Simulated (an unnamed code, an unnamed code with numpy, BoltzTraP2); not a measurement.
## Carriers in BeTe

Aim: where do the bands of BeTe have their extrema, how heavy are electrons and holes, and what Seebeck coefficient follows?

Method: DFT PBE, scalar-relativistic, plane waves, PAW, in the unnamed code.

**What experiment says.**

“The band structure of BeTe - a combined experimental and theoretical study” (1997, arxiv:cond-mat/9712266) quotes from earlier work for BeTe, zincblende (quoted from earlier experiment): band gap (absolute (indirect, Gamma to X) gap) 2.7 eV [literature value quoted in the theory comparison; sample and temperature not stated].

Most raw output is cut from this account.

The database entry behind the starting cell differs from later determinations by our own check (an axis about 1.5 % short against later determinations), so it need not match the best structure at ambient conditions.

### 1. Set-up

Symmetry: F-43m, No. 216, cubic system. Conventional cell: a = 5.540 Å, b = 5.540 Å, c = 5.540 Å, α = 90.00°, β = 90.00°, γ = 90.00°. Nearest to Be lie 4 Te at 2.40 Å. Nearest to Te lie 4 Be at 2.40 Å. Farther neighbours and most contacts between anions are not listed.

### 2. A first look on a coarse mesh

A coarse mesh with broad smearing shows cheaply whether there is a gap and how far the cell is from rest. The later settings follow from it.

input.yaml

```yaml
crystal:
  lattice:
    - [0.0, 2.77, 2.77]
    - [2.77, 0.0, 2.77]
    - [2.77, 2.77, 0.0]
  atoms:
    - { symbol: Be, position: [0.0, 0.0, 0.0] }
    - { symbol: Te, position: [0.75, 0.75, 0.75] }
kpoints:
  mp_grid: { grid: [6, 6, 6] }
hamiltonian:
  xc: pbe
scf:
  occupations: { method: gaussian, width: 0.1 }
output:
  forces: true
  stress: true
  eigenvalues: true
```

Run with:

```
$ dft run input.yaml --threads 2 --pin off --max-ram 5120MiB --backend cpu --events-out ev --progress --plain --runs-dir out
```

Run time: 1.2 s. Hardware: 2 threads of Arm Neoverse V2, shared host; peak memory 0.27 GiB; 1.7 s of CPU time.

Numbers from this step:

```
free energy                         : -7073.4016 eV
pressure                            : 4.323 GPa
energy per atom                     : -3536.7008 eV
volume per atom                     : 21.25 Å³
VBM k                               : 0, 0, 0
CBM k                               : 0, -0.5, -0.5
gap on the ground-state mesh        : 1.863 eV
direct gap on the ground-state mesh : 3.585 eV
```

The cell starts compressed (4.3 GPa), and the mesh shows a gap of 1.86 eV.

### 3. Relaxation

Gaps and masses hang on the geometry, which is therefore relaxed at this level first.

input.yaml, the sections that differ from step 2:

```yaml
kpoints:
  mp_grid: { grid: [8, 8, 8] }
scf:
  occupations: { method: gaussian, width: 0.02 }
output:
  forces: true
  stress: true
  eigenvalues: true
  write_density: true
  write_potential: true
  elf: true
  volumetric_format: npy
relax:
  adjacent_minimum: "off"
  f_tol: 0.005
  max_steps: 80
  cell: { stress_tol: 0.05 }
# crystal, hamiltonian: as in step 2
```

Wall time 5.3 s (2 threads); peak memory 0.32 GiB.

Relaxation path:

```csv
step,energy less that of the first step (eV),largest force component (eV/Å),pressure (GPa),volume (Å³)
1,0.0000,0.0000,4.28,42.51
2,-0.0333,0.0000,-1.05,46.31
3,-0.0363,0.0000,-0.10,45.51
4,-0.0364,0.0000,0.00,45.42
5*,-0.0368,0.0000,0.00,45.42
```

Relaxation steps marked * repeat the geometry before them on a plane-wave basis chosen anew for their cell, so energy and pressure can jump there.

Forces are held to the 24 operations that the run works with; a distortion that breaks them can't arise in this run.

```csv
"conventional cell, symmetrised",before,after,change
a (Å),5.540,5.664,+2.2 %
b (Å),5.540,5.664,+2.2 %
c (Å),5.540,5.664,+2.2 %
volume (Å³/atom),21.25,22.71,+6.9 %
```

Final coordinates:

```xyz
2
Lattice="0.0000 2.8319 2.8319 2.8319 0.0000 2.8319 2.8319 2.8319 0.0000" Properties=species:S:1:pos:R:3 pbc="T T T"
Be    0.0000    0.0000    0.0000
Te    4.2478    4.2478    4.2478
```

This step gave:

* free energy: -7073.4448 eV
* pressure: 0.004909 GPa
* energy per atom: -3536.7224 eV
* volume per atom: 22.71 Å³
* gap on the ground-state mesh: 2.028 eV
* direct gap on the ground-state mesh: 3.642 eV

Electrostatic potential energy in the ac plane of a cell with a along [110], b along [-110] and c along [001] of the cube at fractional y = 0.000, with atoms of Be and Te within 0.2 Å of it. With pseudopotentials it is smooth inside the atoms' cores, unlike the true potential.

Values in eV, 8 rows by 16 columns, each cell a mean:
```
-17  -1   9  10  10  10   4 -14 -17  -1   9  10  10  10   4 -14
  7   9  11  11  11  11  10   8   7   9  11  11  11  11  10   8
 11  11  11  11  11  11  11  11  11  11  11  11  11  11  11  11
 11  11  11  10  10  10  11  11  11  11  11  10  10  10  11  11
 11  10   3  -4  -4   0   8  11  11  10   3  -4  -4   0   8  11
 10   6  -8  24  31  -2   1  10  10   6  -8  24  31  -2   1  10
  4   5  -7  14  21  -5   2   5   4   5  -7  14  21  -5   2   5
-22  -5   5   0  -1   4   1 -19 -22  -5   5   0  -1   4   1 -19
```
Columns run along a (8.0 Å; values clipped at the 3rd and 97th percentile), rows up along c (5.7 Å), edges of the conventional cell, whose origin can differ from the input's. Atoms in or near the plane, at fractional coordinates: Be at (0.50, 0.00), Be at (0.00, 0.00), Te at (0.75, 0.25), Te at (0.25, 0.25).

Valence density in the ac plane of a cell with a along [110], b along [-110] and c along [001] of the cube at fractional y = 0.000, with atoms of Be and Te within 0.2 Å of it. It is the smooth field of the valence electrons, not physical close to the nuclei.

Values in e/Å³, 8 rows by 16 columns, each cell a mean:
```
 0  0  0  0  0  0  0  0  0  0  0  0  0  0  0  0
 0  0  0  0  0  0  0  0  0  0  0  0  0  0  0  0
 0  0  0  0  0  0  0  0  0  0  0  0  0  0  0  0
 0  0  0  0  0  0  0  0  0  0  0  0  0  0  0  0
 0  0  0  1  1  0  0  0  0  0  0  1  1  0  0  0
 0  0  1  8 10  2  0  0  0  0  1  8 10  2  0  0
 0  0  1  5  7  2  0  0  0  0  1  5  7  2  0  0
 0  0  0  0  0  0  0  0  0  0  0  0  0  0  0  0
```
Columns run along a (8.0 Å), rows up along c (5.7 Å), edges of the conventional cell, whose origin can differ from the input's. Atoms in or near the plane, at fractional coordinates: Be at (0.50, 0.00), Be at (0.00, 0.00), Te at (0.75, 0.25), Te at (0.25, 0.25).

ELF in the ac plane of a cell with a along [110], b along [-110] and c along [001] of the cube at fractional y = 0.000, with atoms of Be and Te within 0.2 Å of it. It is the smooth field of the valence electrons, not physical close to the nuclei.

Ten even steps from '_' (0.01) to '@' (0.85), each cell a mean:
```
__..--============::____..--============::__
::::::..........::::::::::::..........::::::
==--::__________..::====--::__________..::==
::::..____________..::::::..____________..::
....________________......________________..
____________________________________________
______..------::____________..------::______
____::==******++--..______::==******++--..__
__..==****++****++--____..==****++****++--__
__--**++==::--++**++..__--**++==::--++**++..
::++**++..____--****--::++**++..____--****--
==##%%++..____--##%%++==##%%++..____--##%%++
==%%@@##==::--++%%@@**==%%@@##==::--++%%@@**
..**@@@@**++**%%@@%%--..**@@@@**++**%%@@%%--
__::##%%######%%%%==____::##%%######%%%%==__
```
Columns run along a (8.0 Å), rows up along c (5.7 Å), edges of the conventional cell, whose origin can differ from the input's. Atoms in or near the plane, at fractional coordinates: Be at (0.50, 0.00), Be at (0.00, 0.00), Te at (0.75, 0.25), Te at (0.25, 0.25).

### 4. Tight relaxation

The runs that follow take small differences, which need a base closer to rest than an ordinary relaxation gives.

input.yaml

```yaml
crystal:
  lattice:
    - [0.0, 2.8318744347, 2.8318744347]
    - [2.8318744347, 0.0, 2.8318744347]
    - [2.8318744347, 2.8318744347, 0.0]
  atoms:
    - { symbol: Be, position: [0.0, 0.0, 0.0] }
    - { symbol: Te, position: [0.75, 0.75, 0.75] }
kpoints:
  mp_grid: { grid: [8, 8, 8] }
hamiltonian:
  xc: pbe
scf:
  occupations: { method: fixed }
output:
  forces: true
  stress: true
  eigenvalues: true
relax:
  adjacent_minimum: "off"
  f_tol: 0.001
  max_steps: 60
  cell: { stress_tol: 0.01 }
```

Elapsed: 2.2 s, on 2 threads; peak memory 0.3 GiB; 4.2 s of CPU time.

Little changed from the start: no atom moved by 0.005 Å and no cell edge by 0.1 %.

This step gave:

```
pressure : 0.004910 GPa
```

### 5. Bands over the whole zone

A mesh of 20×20×20 points at fixed density shows where the extrema lie and feeds the interpolation.

input.yaml, the sections that differ from step 4:

```yaml
kpoints:
  mp_grid: { grid: [8, 8, 8] }
  band_path:
    path:
      - [[0.0, 0.0, 0.0], [-0.5, -0.5, 0.0], [-0.375, -0.375, 0.25]]
      - [[-0.375, 0.0, 0.375], [0.0, 0.0, 0.0], [0.0, 0.0, 0.5], [-0.5, -0.25, 0.25], [-0.5, -0.5, 0.0]]
    npoints: 8
scf:
  occupations: { method: gaussian, width: 0.01 }
  n_extra_bands: 8
output:
  eigenvalues: true
  boltztrap: { nscf_kmesh: [20, 20, 20] }
checkpoint:
  read: start.run
  write: ck
  compress: false
  write_wavefunctions: false
  write_every: 100000
# crystal, hamiltonian: as in step 4
# relax: removed
```

It took 7.6 s on 2 threads; peak memory 0.34 GiB; 15 s of CPU time.

Electronic bands along the path, in eV, zero at the Fermi level of the run; v1 is the highest filled band, c1 the lowest empty one:

```csv
point,v3,v2,v1,c1,c2,c3,c4
Γ,-1.01,-1.01,-1.01,2.63,2.63,2.63,2.69
halfway,-3.87,-2.65,-2.65,1.63,3.39,5.41,5.41
X,-6.03,-3.59,-3.59,1.01,1.69,8.62,8.62
halfway,-5.93,-4.08,-3.49,1.34,2.35,8.03,8.09
U,-5.69,-4.79,-3.19,1.73,4.26,6.84,7.10
jump to K,-5.69,-4.79,-3.19,1.73,4.26,6.84,7.10
halfway,-4.48,-3.22,-1.67,3.03,3.67,4.19,5.23
Γ,-1.01,-1.01,-1.01,2.63,2.63,2.63,2.69
halfway,-4.27,-1.67,-1.67,2.27,3.49,3.49,5.94
L,-6.44,-2.12,-2.12,2.03,3.61,3.61,6.82
halfway,-6.03,-3.84,-2.87,3.19,3.39,5.63,6.71
W,-5.52,-4.61,-4.13,4.28,4.52,4.58,5.12
halfway,-5.84,-4.06,-3.89,2.04,2.65,7.20,7.38
X,-6.03,-3.59,-3.59,1.01,1.69,8.62,8.62
```

The path shows an indirect gap of 2.03 eV (valence top at Γ, conduction bottom at X). The least direct gap is 3.64 eV.

### 6. Effective masses

The curvature is taken from levels at small steps around each extremum, in 13 directions and at two step lengths.

input.yaml, the sections that differ from step 5:

```yaml
kpoints:
  mp_grid: { grid: [8, 8, 8] }
output:
  eigenvalues: true
  eigenstates:
    kpoints:
      - [0.0, -0.5, -0.5]
      - [0.0, -0.496394345, -0.496394345]
      - [0.003605655, -0.5, -0.496394345]
      - [0.003605655, -0.496394345, -0.5]
      - [0.002549583, -0.497450417, -0.494900834]
      - [-0.002549583, -0.497450417, -0.5]
      - [0.002549583, -0.494900834, -0.497450417]
      - [-0.002549583, -0.5, -0.497450417]
      [... 98 more points cut here ...]
# crystal, hamiltonian, scf, checkpoint: as in step 5
```

The job ended after 3.6 s (2 threads; peak memory 0.29 GiB; 7 s of CPU time).

This step gave:

```yaml
gap: 2.028 eV
least_direct_gap_at_the_extrema: 3.642 eV
```

Principal masses from central differences at 0.008 and 0.03 1/Å; none where several bands meet, where no mass tensor could be fitted or where the gap at the point is too small for a parabola. Band extrema:

```csv
band,point,k1,k2,k3,valleys in the zone,degeneracy,E - E_VBM (eV),direct gap there (eV),m1 (m_e),m2 (m_e),m3 (m_e),DOS mass of one valley (m_e),conductivity mass (m_e),non-parabolicity (1/eV)
conduction,X,0,-0.5,-0.5,3,1,2.028,4.605,0.258,0.258,1.88,0.5,0.362,-
valence,Γ,0,0,0,1,3,0,3.642,-,-,-,-,-,-
```

Cartesian directions of the cell. Directional masses, by row:

```csv
band,point,branch from the edge,offset from the edge (eV),m along 100 (m_e),m along 010 (m_e),m along 001 (m_e),m along 110 (m_e),m along 101 (m_e),m along 011 (m_e),m along 111 (m_e)
conduction,X,1,0,1.89,0.258,0.258,0.453,0.453,0.258,0.362
valence,Γ,1,0,0.354,0.354,0.354,2.62,2.62,2.62,0.838
valence,Γ,2,0,0.354,0.354,0.354,0.354,0.354,0.354,0.838
valence,Γ,3,0,0.198,0.198,0.198,0.134,0.134,0.134,0.12
```

Band alignment, in eV, zero at the valence-band maximum:

```csv
,energy (eV)
conduction X,2.03
valence Γ,0.00
valence Γ,0.00
valence Γ,0.00
```

The refined gap is 2.028 eV, within a few meV of the value on the ground-state mesh. The valence top is threefold here, which spin–orbit coupling would split.

### 7. Transport from the interpolated bands

The bands are interpolated by star functions and summed on a fine mesh. With rigid bands and one relaxation time τ, the Seebeck coefficient is free of τ and the conductivities scale with it.

This step: DFT PBE, scalar-relativistic, plane waves, PAW (unnamed code with numpy post-processing).

This step gave:

* hole density-of-states mass at 300 K: 1.24 m_e, all valleys
* electron density-of-states mass at 300 K: 1.05 m_e, all valleys; rough where light
* gap used: 2.028 eV

Rigid bands, constant relaxation time; rows that the mesh does not resolve are left out; x, y and z agree. Transport, by row, the first 40 of 48 rows:

```csv
T (K),"doping (cm^-3, + holes)",mu - E_VBM (eV),S x (uV/K),sigma/tau x (1/(Ω m s)),kappa_e/tau x (W/(m K s)),S² sigma/tau x (W/(m K² s)),"R_H, B along z (cm³/C)",Lorenz number (1e-8 V²/K²),conductivity mass (m_e),minority/majority carriers,mean S with tau ~ 1/DOS (uV/K)
300,-1.00e21,2.336,-35.7,5.99e19,4.31e14,7.64e10,-0.0042,2.4,0.47,2.00e-41,-16.4
300,-3.00e20,2.172,-70.5,1.99e19,1.35e14,9.92e10,-0.0166,2.26,0.424,3.70e-38,-41.9
300,-1.00e20,2.092,-128,7.02e18,4.34e13,1.15e11,-0.0516,2.06,0.401,2.40e-36,-90.5
300,-3.00e19,2.04,-214.2,2.16e18,1.24e13,9.92e10,-0.173,1.91,0.391,6.10e-35,-169.8
300,-1.00e19,2.006,-303.2,7.27e17,4.06e12,6.68e10,-0.521,1.86,0.388,7.00e-34,-255.5
300,-3.00e18,1.972,-404.8,2.19e17,1.21e12,3.59e10,-1.74,1.84,0.386,8.50e-33,-355.8
300,-1.00e18,1.943,-498.9,7.30e16,4.02e11,1.82e10,-5.21,1.83,0.386,7.80e-32,-449.5
300,-1.00e17,1.883,-697,7.30e15,4.01e10,3.55e9,-52.1,1.83,0.386,7.90e-30,-647.4
300,1.00e17,0.1512,743.8,6.95e15,3.83e10,3.84e9,57.4,1.84,0.406,7.90e-30,671.9
300,1.00e18,0.0914,545.6,6.95e16,3.83e11,2.07e10,5.73,1.84,0.405,7.90e-32,474.1
300,3.00e18,0.0626,451.4,2.09e17,1.15e12,4.25e10,1.91,1.83,0.405,8.60e-33,380.8
300,1.00e19,0.03,349.2,6.97e17,3.82e12,8.50e10,0.567,1.83,0.404,7.30e-34,281.7
300,3.00e19,-0.0025,258.3,2.10e18,1.14e13,1.40e11,0.185,1.81,0.402,6.90e-35,199.7
300,1.00e20,-0.0464,162.9,7.02e18,3.86e13,1.86e11,0.0534,1.84,0.402,3.80e-36,126.7
300,3.00e20,-0.11,86.4,2.04e19,1.28e14,1.52e11,0.0169,2.09,0.415,1.10e-37,62.7
300,1.00e21,-0.2479,41.4,6.06e19,4.30e14,1.04e11,0.00489,2.37,0.465,1.60e-40,23.7
600,-1.00e21,2.327,-71.4,5.93e19,8.25e14,3.02e11,-0.0041,2.32,0.475,3.20e-21,-35.9
600,-3.00e20,2.156,-129.7,1.94e19,2.44e14,3.26e11,-0.016,2.1,0.436,3.00e-19,-85.7
600,-1.00e20,2.061,-205.8,6.72e18,7.89e13,2.85e11,-0.0499,1.96,0.419,5.60e-18,-156.9
600,-3.00e19,1.984,-302.2,2.05e18,2.32e13,1.87e11,-0.168,1.89,0.413,8.20e-17,-250.6
600,-1.00e19,1.923,-394.6,6.86e17,7.69e12,1.07e11,-0.506,1.87,0.411,8.00e-16,-342.1
600,-3.00e18,1.859,-497.6,2.06e17,2.30e12,5.11e10,-1.69,1.86,0.41,9.20e-15,-444.7
600,-1.00e18,1.802,-592,6.88e16,7.66e11,2.41e10,-5.07,1.86,0.41,8.30e-14,-539.1
600,-1.00e17,1.682,-790.3,6.88e15,7.66e10,4.30e9,-50.7,1.86,0.41,8.40e-12,-737.4
600,1.00e17,0.3636,826.6,6.74e15,6.92e10,4.61e9,52.8,1.71,0.418,8.40e-12,777.1
600,1.00e18,0.2445,628.3,6.74e16,6.92e11,2.66e10,5.27,1.71,0.418,8.40e-14,578.9
600,3.00e18,0.1874,533.7,2.02e17,2.08e12,5.76e10,1.76,1.71,0.418,9.20e-15,484.5
600,1.00e19,0.1242,430.3,6.74e17,6.94e12,1.25e11,0.526,1.72,0.418,8.20e-16,381.8
600,3.00e19,0.0646,336.5,2.02e18,2.09e13,2.29e11,0.175,1.73,0.419,8.60e-17,289.9
600,1.00e20,-0.0072,235.9,6.68e18,7.14e13,3.71e11,0.0517,1.78,0.422,6.40e-18,194.1
600,3.00e20,-0.0908,150.6,1.95e19,2.26e14,4.42e11,0.0168,1.93,0.434,4.30e-19,114.1
600,1.00e21,-0.2389,79.7,5.97e19,7.85e14,3.80e11,0.00491,2.19,0.472,7.30e-21,49.5
900,-1.00e21,2.311,-105.2,5.85e19,1.20e15,6.48e11,-0.00397,2.28,0.481,2.50e-14,-57.7
900,-3.00e20,2.127,-176.4,1.88e19,3.51e14,5.85e11,-0.0152,2.07,0.45,9.00e-13,-123
900,-1.00e20,2.011,-259.3,6.44e18,1.15e14,4.33e11,-0.0475,1.98,0.437,1.20e-11,-203.2
900,-3.00e19,1.906,-358.6,1.96e18,3.40e13,2.51e11,-0.161,1.94,0.432,1.60e-10,-301.3
900,-1.00e19,1.818,-451.9,6.54e17,1.13e13,1.34e11,-0.483,1.92,0.431,1.50e-9,-394.3
900,-3.00e18,1.723,-555.2,1.96e17,3.39e12,6.05e10,-1.61,1.92,0.43,1.60e-8,-497.4
900,-1.00e18,1.638,-649.8,6.55e16,1.13e12,2.77e10,-4.84,1.92,0.43,1.50e-7,-591.9
900,-1.00e17,1.459,-848.1,6.55e15,1.14e11,4.71e9,-48.4,1.93,0.43,1.50e-5,-790.3
```

Mean of the diagonal. Table of Seebeck coefficient by p-type doping:

```csv
p-type doping (cm^-3),300 K (μV/K),600 K (μV/K),900 K (μV/K)
1.0e17,744,827,877
1.0e18,546,628,678
3.0e18,451,534,584
1.0e19,349,430,480
3.0e19,258,336,386
1.0e20,163,236,284
3.0e20,86.4,151,196
1.0e21,41.4,79.7,113
```

[end of part 1 of 2]

[Launcher and loader lines and one remark on files are left out of these logs.]

[Logs are printed without paths, hosts, clocks, repeated set-up lines and the standing remarks that a program may print on its own settings, such as how far it seeks lower states.]

[Hosts, paths, dates, database ids (printed as entryN), source tags and the programs' standing remarks are cut or masked in the printed files.]
